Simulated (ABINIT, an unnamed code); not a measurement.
# AlN (P6_3mc): elastic constants by linear response, part 3 of 3

Aim: elastic and dielectric response of AlN (P6_3mc).

ABINIT 10.8.3; DFT LDA, scalar-relativistic, plane waves, PseudoDojo norm-conserving pseudopotentials.

So far. Step 6 (Zone-centre response): The acoustic modes at Γ come out as far as 0.3 cm⁻¹ from zero, where they should vanish, a small numerical error; the Born charges miss their sum rule by 0.0020 e, which is good. Step 7 (Modes with the sum rule): The rule moves no optical mode by more than 0.1 cm⁻¹.

The database entry behind the starting cell differs from later determinations by our own check (inner coordinate u about 0.002 short), so it need not match the best structure at ambient conditions.

## Step 8: Finite strains in the unnamed code

Finite strains of the cell give the same constants by another road.

This step: DFT LDA, scalar-relativistic, plane waves, PseudoDojo norm-conserving pseudopotentials (unnamed code).

input.yaml

```yaml
crystal:
  lattice:
    - [3.0316417906, 0.0, 0.0]
    - [-1.5158208951, 2.625478806, 0.0]
    - [0.0, 0.0, 4.8317765391]
  atoms:
    - { symbol: Al, position: [0.3333333333, 0.6666666667, -0.0016077368] }
    - { symbol: Al, position: [0.6666666667, 0.3333333333, 0.4983922632] }
    - { symbol: "N", position: [0.3333333333, 0.6666666667, 0.3816077368] }
    - { symbol: "N", position: [0.6666666667, 0.3333333333, 0.8816077368] }
kpoints:
  mp_grid: { grid: [9, 9, 4] }
hamiltonian:
  xc: lda
  pseudopotentials: { kind: nc, accuracy: standard }
scf:
  occupations: { method: fixed }
output:
  forces: true
  stress: true
  eigenvalues: true
basis:
  ecutwfc: 1387.781
elastic:
  mode: relaxed_ion
```

Run with:

```bash
$ dft run input.yaml --threads 4 --pin off --max-ram 16384MiB --backend cpu --events-out ev --progress --plain --runs-dir out
```

Numbers of over 12 decimals in the logs are rounded to 6 here.

Output:

```text
Engine: dft, aarch64-unknown-linux-gnu
Pseudopotentials: kind: nc
Pseudopotential: Al, nc, valence charge 3, recommended cutoff 598.650497 eV (normal), Al.nc.paw (PseudoDojo's, or run here from an input of PseudoDojo's; its table is named by hamiltonian.pseudopotentials.accuracy)
Pseudopotential: N, nc, valence charge 5, recommended cutoff 1142.878222 eV (normal), N.nc.paw (PseudoDojo's, or run here from an input of PseudoDojo's; its table is named by hamiltonian.pseudopotentials.accuracy)
Functional definition: SPW92
  exchange = slater_x
  correlation = pw_c
Crystal: 4 atoms, lattice volume = 38.459 Å³
Basis set: ecut = 1387.781 eV, 4547 PW (Γ)
Bands: 12, of which v1, the nominal top of the filled ones, is band 8 counted from 1 (7 counted from 0)
Symmetry: 12 space group operations
Space group: P63mc (ITA 186), of the structure as read, at distance tolerance 3.4e-5 Å
k-points: 36 of 324 (time reversal used)
Non-local potential: Al, projectors of the file, l = 0: 2, l = 1: 2, l = 2: 2
Non-local potential: N, projectors of the file, l = 0: 2, l = 1: 2
Initial density: superposition of atomic densities (chi_scale 0.1, normalization cell, long waves kept (reshape's long-wave potential 0.00 eV rms))
Initial wavefunctions: pseudopotential atomic-orbital guess
Functional: x = slater, c = lda
SCF iter   1: F=—  HF=-702.395329 eV  |F-HF|=—  |Δ(HF+E_count)|=         —  Δρ=1.60e-1  dr2=1.11e1  ethr=3.10e-3  ⟨swp⟩=5.0  Hψ=2484  notcnv=0  defer=70
preconditioner: auto → none  [insulator: Δε(μ)=6.469 eV  Ē_g=15.009 eV  n_scr=2 (ndim 8)  ℏωp=24.0 eV  f_vac=0.000  ε∞_Penn≈3.5]
SCF iter   2: F=—  HF=-699.289358 eV  |F-HF|=—  |Δ(HF+E_count)|=    3.11e0  Δρ=7.51e-2  dr2=1.22e0  ethr=3.10e-3  ⟨swp⟩=4.4  Hψ=1535  notcnv=0  defer=70
SCF iter   3: F=—  HF=-698.934265 eV  |F-HF|=—  |Δ(HF+E_count)|=   3.55e-1  Δρ=2.18e-2  dr2=8.90e-2  ethr=3.10e-3  ⟨swp⟩=2.4  Hψ=1032  notcnv=0  defer=72
SCF iter   4: F=—  HF=-698.912402 eV  |F-HF|=—  |Δ(HF+E_count)|=   2.19e-2  Δρ=1.01e-3  dr2=1.22e-4  ethr=5.56e-4  ⟨swp⟩=2.0  Hψ=501  notcnv=0  defer=72
SCF iter   5: F=—  HF=-698.912353 eV  |F-HF|=—  |Δ(HF+E_count)|=   4.98e-5  Δρ=1.42e-4  dr2=2.94e-6  ethr=7.61e-7  ⟨swp⟩=2.0  Hψ=724  notcnv=0  defer=72
SCF iter   6: F=—  HF=-698.912352 eV  |F-HF|=—  |Δ(HF+E_count)|=   1.18e-7  Δρ=1.35e-5  dr2=2.85e-8  ethr=1.84e-8  ⟨swp⟩=2.6  Hψ=691  notcnv=0  defer=32
SCF iter   7: F=—  HF=-698.912367 eV  |F-HF|=—  |Δ(HF+E_count)|=   1.42e-5  Δρ=1.51e-6  dr2=5.49e-10  ethr=1.78e-10  ⟨swp⟩=2.7  Hψ=734  notcnv=0
SCF iter   8: F=—  HF=-698.912367 eV  |F-HF|=—  |Δ(HF+E_count)|=  2.13e-10  Δρ=2.59e-7  dr2=6.47e-12  ethr=3.43e-12  ⟨swp⟩=2.1  Hψ=699  notcnv=0
SCF iter   9: F=—  HF=-698.912367 eV  |F-HF|=—  |Δ(HF+E_count)|=  2.27e-13  Δρ=4.45e-8  dr2=1.49e-13  ethr=4.04e-14 (applied; sched 1.00e-12)  ⟨swp⟩=2.4  Hψ=719  notcnv=0
SCF iter  10: F=-698.912367 eV  HF=-698.912367 eV  |F-HF|=1.14e-13  |Δ(HF+E_count)|=  2.27e-13  Δρ=8.97e-10  dr2=1.09e-16  ethr=1.00e-12  ⟨swp⟩=6.0  Hψ=2426  notcnv=0
SCF 1 converged in 10 iterations: F = -698.912367 eV  dr2 = 1.09e-16
relax step   1: F+E_penalty+E_count = -698.91236669 eV  Δ(F+E_penalty+E_count) = +0.000e0 eV  max|allowed force component| = 5.232e-5 eV/Å  Δτ_max = 0.0000 Å  (10 SCF iters, accepted)
Initial density: handed on by an earlier stage of this run
Initial wavefunctions: pseudopotential atomic-orbital guess (no wavefunctions were taken with the density)
iter 1 solved again at ethr=3.58e-8 eV; its pass at ethr=3.10e-3 eV (dr2=5.72e-6 eV) is discarded
SCF iter   1: F=—  HF=-698.912352 eV  |F-HF|=—  |Δ(HF+E_count)|=         —  Δρ=9.49e-7  dr2=2.76e-10  ethr=3.58e-8  ⟨swp⟩=3.5  Hψ=3882  notcnv=0  defer=72
eigensolver tolerance schedule: the retry pair's looser diagonalisation over-reported the residual by 20722.74 of it (diagonalisation noise at 0.31 of the residual, at the tolerance the schedule requests for it); recorded, not acted on — ethr = c·dr2/N_el stays at c = 1.0e-1
preconditioner: auto → none  [insulator: Δε(μ)=4.955 eV  Ē_g=13.638 eV  n_scr=2 (ndim 8)  ℏωp=24.0 eV  f_vac=0.001  ε∞_Penn≈4.1]
SCF iter   2: F=—  HF=-698.912367 eV  |F-HF|=—  |Δ(HF+E_count)|=   1.43e-5  Δρ=5.68e-7  dr2=1.09e-10  ethr=1.73e-12  ⟨swp⟩=3.3  Hψ=1020  notcnv=0  defer=63
SCF iter   3: F=—  HF=-698.912367 eV  |F-HF|=—  |Δ(HF+E_count)|=  3.46e-11  Δρ=1.59e-7  dr2=3.45e-12  ethr=6.83e-13 (applied; sched 1.00e-12)  ⟨swp⟩=2.0  Hψ=655  notcnv=0  defer=63
SCF iter   4: F=—  HF=-698.912367 eV  |F-HF|=—  |Δ(HF+E_count)|=  9.09e-13  Δρ=6.00e-8  dr2=3.82e-13  ethr=2.16e-14 (applied; sched 1.00e-12)  ⟨swp⟩=2.6  Hψ=716  notcnv=0  defer=63
SCF iter   5: F=-698.912367 eV  HF=-698.912367 eV  |F-HF|=5.68e-13  |Δ(HF+E_count)|=  3.41e-13  Δρ=1.37e-8  dr2=2.25e-14  ethr=1.00e-12  ⟨swp⟩=5.0  Hψ=1623  notcnv=0
SCF 2 converged in 5 iterations: F = -698.912367 eV  dr2 = 2.25e-14
relax step   2: F+E_penalty+E_count = -698.91236669 eV  Δ(F+E_penalty+E_count) = -8.151e-11 eV  max|allowed force component| = 3.878e-5 eV/Å  Δτ_max = 0.0000 Å  (5 SCF iters, accepted)
iter 1 solved again at ethr=3.58e-8 eV; its pass at ethr=3.10e-3 eV (dr2=5.72e-6 eV) is discarded
SCF iter   1: F=—  HF=-698.912353 eV  |F-HF|=—  |Δ(HF+E_count)|=         —  Δρ=4.25e-7  dr2=6.20e-11  ethr=3.58e-8  ⟨swp⟩=3.5  Hψ=3885  notcnv=0  defer=72
eigensolver tolerance schedule: the retry pair's looser diagonalisation over-reported the residual by 92198.35 of it (diagonalisation noise at an unbounded share of the residual, at the tolerance the schedule requests for it); recorded, not acted on — ethr = c·dr2/N_el stays at c = 1.0e-1
SCF iter   2: F=—  HF=-698.912367 eV  |F-HF|=—  |Δ(HF+E_count)|=   1.33e-5  Δρ=5.09e-7  dr2=9.55e-11  ethr=3.88e-13 (applied; sched 1.00e-12)  ⟨swp⟩=4.1  Hψ=1221  notcnv=0  defer=63
SCF iter   3: F=—  HF=-698.912367 eV  |F-HF|=—  |Δ(HF+E_count)|=  2.47e-11  Δρ=2.22e-7  dr2=1.80e-11  ethr=5.97e-13 (applied; sched 1.00e-12)  ⟨swp⟩=2.0  Hψ=669  notcnv=0  defer=63
SCF iter   4: F=—  HF=-698.912367 eV  |F-HF|=—  |Δ(HF+E_count)|=  4.21e-12  Δρ=1.26e-7  dr2=5.45e-12  ethr=1.13e-13 (applied; sched 1.00e-12)  ⟨swp⟩=1.0  Hψ=438  notcnv=0  defer=63
SCF iter   5: F=—  HF=-698.912367 eV  |F-HF|=—  |Δ(HF+E_count)|=  3.41e-13  Δρ=9.26e-8  dr2=2.93e-12  ethr=3.40e-14 (applied; sched 1.00e-12)  ⟨swp⟩=1.0  Hψ=432  notcnv=0  defer=63
SCF iter   6: F=—  HF=-698.912367 eV  |F-HF|=—  |Δ(HF+E_count)|=  5.68e-13  Δρ=5.68e-8  dr2=1.09e-12  ethr=1.83e-14 (applied; sched 1.00e-12)  ⟨swp⟩=1.0  Hψ=432  notcnv=0  defer=63
[...]
relax step   3: F+E_penalty+E_count = -698.91212376 eV  Δ(F+E_penalty+E_count) = -2.365e-9 eV  max|allowed force component| = 1.281e-4 eV/Å  Δτ_max = 0.0000 Å  (6 SCF iters, accepted)
SCF iter   1: F=—  HF=-698.912124 eV  |F-HF|=—  |Δ(HF+E_count)|=         —  Δρ=1.58e-6  dr2=1.26e-9  ethr=6.92e-11  ⟨swp⟩=5.0  Hψ=5744  notcnv=0
SCF iter   2: F=—  HF=-698.912124 eV  |F-HF|=—  |Δ(HF+E_count)|=  4.47e-10  Δρ=5.04e-7  dr2=1.44e-10  ethr=7.86e-12  ⟨swp⟩=2.8  Hψ=2459  notcnv=0
SCF iter   3: F=—  HF=-698.912124 eV  |F-HF|=—  |Δ(HF+E_count)|=  4.13e-11  Δρ=2.62e-7  dr2=1.86e-11  ethr=9.02e-13 (applied; sched 1.00e-12)  ⟨swp⟩=2.7  Hψ=1822  notcnv=0
SCF iter   4: F=—  HF=-698.912124 eV  |F-HF|=—  |Δ(HF+E_count)|=  3.98e-12  Δρ=1.04e-7  dr2=3.36e-12  ethr=1.16e-13 (applied; sched 1.00e-12)  ⟨swp⟩=2.6  Hψ=1891  notcnv=0
SCF iter   5: F=—  HF=-698.912124 eV  |F-HF|=—  |Δ(HF+E_count)|=  1.02e-12  Δρ=4.00e-8  dr2=1.81e-13  ethr=2.10e-14 (applied; sched 1.00e-12)  ⟨swp⟩=2.3  Hψ=1599  notcnv=0
SCF iter   6: F=-698.912124 eV  HF=-698.912124 eV  |F-HF|=3.41e-13  |Δ(HF+E_count)|=  1.14e-13  Δρ=7.10e-9  dr2=5.82e-15  ethr=1.00e-12  ⟨swp⟩=4.0  Hψ=3800  notcnv=0
SCF 54 converged in 6 iterations: F = -698.912124 eV  dr2 = 5.82e-15
relax step   4: F+E_penalty+E_count = -698.91212377 eV  Δ(F+E_penalty+E_count) = -1.519e-9 eV  max|allowed force component| = 9.090e-7 eV/Å  Δτ_max = 0.0000 Å  (6 SCF iters, accepted)
iter 1 solved again at ethr=1.00e-12 eV; its pass at ethr=3.10e-3 eV (dr2=1.52e-12 eV) is discarded
SCF iter   1: F=—  HF=-698.912124 eV  |F-HF|=—  |Δ(HF+E_count)|=         —  Δρ=7.08e-9  dr2=5.71e-15  ethr=1.00e-12  ⟨swp⟩=2.1  Hψ=6843  notcnv=0
SCF iter   2: F=-698.912124 eV  HF=-698.912124 eV  |F-HF|=2.27e-13  |Δ(HF+E_count)|=  1.14e-13  Δρ=3.44e-9  dr2=1.24e-15  ethr=1.00e-12  ⟨swp⟩=4.5  Hψ=3877  notcnv=0
SCF 55 converged in 2 iterations: F = -698.912124 eV  dr2 = 1.24e-15
SCF converged after 8 iterations
Free energy (F): -698.912367 eV
Harris-Foulkes:  -698.912367 eV  (|F-HF|=3.41e-13)
Internal energy: -698.912367 eV  (E = F + TS)
E sigma→0 (E₀):  -698.912367 eV
Fermi energy:    7.765594 eV
--- Per-component energies (eV) ---
  E_band       = 37.446212
  E_kinetic    = 455.999725
  E_local      = -421.477599  (includes V_loc(G=0)·N_el)
  E_nonlocal   = -39.460164
  E_hartree    = 148.555495
  E_xc         = -234.196972
  E_vxc        = -254.726736  (∫ρ·V_xc dr)
  E_ewald      = -608.332852
  E_smearing   = -0.000000  (= −TS)
  E_closure    = 0.000000  (closes the sum)
  Σ components = -698.912367   (vs F -698.912367, Δ=0.00e0)
--- Forces (eV/Å), atoms counted from 1 ---
  atom   1  Al     0.00000000     0.00000000     0.00003876
  atom   2  Al    -0.00000000     0.00000000     0.00003876
  atom   3  N     -0.00000000     0.00000000    -0.00003876
  atom   4  N      0.00000000     0.00000000    -0.00003876
  max |Σ_I F_I| component: 1.60e-8 eV/Å
--- Stress (GPa, compression-positive) ---
       12.532896       0.000000      -0.000000
        0.000000      12.532896      -0.000000
       -0.000000      -0.000000      12.533527
  P = ⅓ Tr σ = 12.5331 GPa (125.331 kbar)
--- Band table (eV; the first three rows and the last of 36) ---
  k-point 0: bands = [... 4 lower, 6.7832, 7.4733, 7.4733, 7.7656, 12.7206, 14.9727, 18.9137, 19.2570]
  k-point 1: bands = [... 4 lower, 6.8791, 6.8791, 7.3670, 7.3670, 13.6206, 15.1215, 18.5551, 19.2177]
  k-point 2: bands = [... 4 lower, 7.1178, 7.1178, 7.1178, 7.1178, 14.8718, 14.8718, 18.5800, 18.5800]
  k-point 35: bands = [... 4 lower, 3.5062, 3.5062, 6.9280, 6.9280, 15.3381, 15.3381, 15.9577, 15.9577]
--- Elastic constants: 3 strain directions × 4 members + reference (group order 12) ---
  dense FFT box of the reference and of every strained cell: 40×40×60
  strains applied: 11, 33, 23; error gains: componentwise 1.00 (the most a stress slope's error grows in a printed constant), spectral 1.41 (1 for all six strains in a standard setting)
  reference relaxed by the batch: 2 steps; max|allowed force component| 5.23e-5 eV/Å at the deck's positions, 3.88e-5 at the last accepted step, 3.88e-5 by the solve of record
  largest displacement 4.4e-7 Å; the constants are those of the deck's cell at these positions:
  atoms:
    - { symbol: Al, position: [0.333333, 0.666667, -0.00160764] }
    - { symbol: Al, position: [0.666667, 0.333333, 0.498392] }
    - { symbol: N, position: [0.333333, 0.666667, 0.381608] }
    - { symbol: N, position: [0.666667, 0.333333, 0.881608] }
  C = ∂σ_k/∂η_j (tension-positive GPa; Voigt order 11 22 33 23 13 12):
       448.117    192.314    158.153     -0.000     -0.000     -0.000
       192.314    448.117    158.153     -0.000     -0.000      0.000
       158.157    158.157    405.031     -0.000     -0.000     -0.000
         0.000     -0.000     -0.000    121.078     -0.000     -0.000
        -0.000      0.000      0.000      0.000    121.078     -0.000
         0.000     -0.000     -0.000     -0.000     -0.000    127.901
  reference stress σ⁰ (GPa):    -12.533    -12.533    -12.534      0.000      0.000     -0.000
  C* (energy form; C + prestress term) asymmetry max|C*_kj − C*_jk| = 3.122e-3 GPa — a small one proves nothing (zero by symmetry where the batch's group is 432, −43m or m−3m); a large one is finite-difference/SCF noise where every solve meets its electron count
  moduli (Voigt/Reuss/Hill, GPa): K = 257.61/255.99/256.80   G = 126.85/126.46/126.66   E = 326.32   ν = 0.288
  mechanically stable: yes (min eigenvalue of sym C = 121.08 GPa)
  strain η (Voigt 11):  stress-route row diagonal C_11 = 448.12 GPa, energy-path curvature d²(F+E_count+ΔE)/dδ²/Ω₀ = 448.11 GPa
    cells at ±δ against ±2δ: C11 448.12 and 448.14 GPa, apart by 0.00 % of the column's largest entry
         δ    σ_11 (GPa)             F (eV)   n_scf  n_hpsi   n_pw
    -4.000e-3     -14.3412        -698.8994691       2    9113   4522   relax 5 steps, max|allowed force component| 1.12e-5 eV/Å
    -2.000e-3     -13.4329        -698.9061356       2    9137   4531   relax 4 steps, max|allowed force component| 3.17e-6 eV/Å
     2.000e-3     -11.6405        -698.9181700       2    9132   4563   relax 3 steps, max|allowed force component| 4.40e-7 eV/Å
     4.000e-3     -10.7560        -698.9235456       2    9122   4579   relax 3 steps, max|allowed force component| 4.13e-6 eV/Å
  strain η (Voigt 33):  stress-route row diagonal C_33 = 405.03 GPa, energy-path curvature d²(F+E_count+ΔE)/dδ²/Ω₀ = 405.02 GPa
    cells at ±δ against ±2δ: C33 405.01 and 404.93 GPa, apart by 0.02 % of the column's largest entry
         δ    σ_33 (GPa)             F (eV)   n_scf  n_hpsi   n_pw
    -4.000e-3     -14.1477        -698.8995580       2    4379   4523   relax 3 steps, max|allowed force component| 1.92e-5 eV/Å
    -2.000e-3     -13.3424        -698.9061571       2    4398   4528   relax 3 steps, max|allowed force component| 1.04e-6 eV/Å
     2.000e-3     -11.7224        -698.9181896       2    4459   4571   relax 3 steps, max|allowed force component| 2.24e-6 eV/Å
     4.000e-3     -10.9083        -698.9236216       2    4428   4571   relax 3 steps, max|allowed force component| 1.28e-5 eV/Å
  strain η (Voigt 23):  stress-route row diagonal C_44 = 121.08 GPa, energy-path curvature d²(F+E_count+ΔE)/dδ²/Ω₀ = 127.34 GPa
    cells at ±δ against ±2δ: C44 121.08 and 121.07 GPa, apart by 0.00 % of the column's largest entry
         δ    σ_23 (GPa)             F (eV)   n_scf  n_hpsi   n_pw
    -4.000e-3      -0.4843        -698.9121238       2   11717   4545   relax 4 steps, max|allowed force component| 2.83e-5 eV/Å
    -2.000e-3      -0.2422        -698.9123064       2   12059   4543   relax 2 steps, max|allowed force component| 3.35e-5 eV/Å
     2.000e-3       0.2422        -698.9123064       2   11574   4543   relax 3 steps, max|allowed force component| 3.65e-5 eV/Å
     4.000e-3       0.4843        -698.9121238       2   11559   4545   relax 4 steps, max|allowed force component| 9.09e-7 eV/Å
```

It took 2 min on 4 threads of Arm Neoverse V2, shared host; peak memory 0.49 GiB.

Read from the output:

| Property | Result |
| --- | --- |
| pressure | 12.53 GPa |

The Voigt bulk modulus by finite strains is 257.6 GPa.

## Step 9: The two compared

The two runs side by side; ABINIT's constants with the pressure of 13 GPa added to the upper 3×3 block. Further quantities:

```csv
quantity,ABINIT,unnamed code
C11 (GPa),448.1,448.1
C12 (GPa),192.3,192.3
C13 (GPa),158.2,158.2
C22 (GPa),448.1,448.1
C23 (GPa),158.2,158.2
C33 (GPa),405,405
C44 (GPa),121.1,121.1
C55 (GPa),121.1,121.1
C66 (GPa),127.9,127.9
```

## Step 10: Results

```json
{
 "space group after relaxation": "P6_3mc",
 "volume per atom": "9.61 Å³",
 "highest optical zone-centre mode (no LO-TO term)": "780.6 cm⁻¹",
 "lowest optical zone-centre mode": "241.2 cm⁻¹",
 "highest mode moved by the LO-TO term": "975.8 cm⁻¹",
 "mean high-frequency dielectric constant": "4.34",
 "largest Born charge in size (third of the trace)": "2.56 e",
 "mean static dielectric constant": "7.93",
 "C11, C33, C44, C12 (relaxed ions)": "448.1, 405.0, 121.1, 192.3 GPa",
 "imaginary optical modes at the zone centre (no q mesh in this session)": "none"
}
```

In words: AlN (P6_3mc) has a bulk modulus of 257.6 GPa (Voigt mean, relaxed ions). Its largest piezoelectric constant is 2.2 C/m² in size. At the LDA level the optical modes of AlN (P6_3mc) at the zone centre (no LO-TO term) run from 241 to 781 cm⁻¹. All results are for a cell held at 92 % of the database volume, where the pressure is 13 GPa. Along the directions run, the highest mode that the macroscopic field moves lies at 976 cm⁻¹. Lattice motion raises the mean dielectric constant from 4.338 to 7.925. Letting the ions relax under strain lowers the stiffness by up to 155 GPa. Strain response and finite strains agree within 0.0 % of the largest constant. The Born charge of Al is 2.556 e against a formal charge of +3, somewhat under it. These are harmonic frequencies at zero temperature: anharmonic shifts and linewidths and thermal expansion are left out. The elastic constants are slopes of stress against strain: the pressure of 13 GPa has been added to the upper 3×3 block of the tensor that anaddb prints.

[Host names and launcher messages were left out of these logs when they were recorded.]

[Logs are printed without paths, hosts, clocks, repeated set-up lines and the standing remarks that a program may print on its own settings, such as how far it seeks lower states.]

[Hosts, paths, dates, database ids (printed as entryN), source tags and the programs' standing remarks are cut or masked in the printed files.]
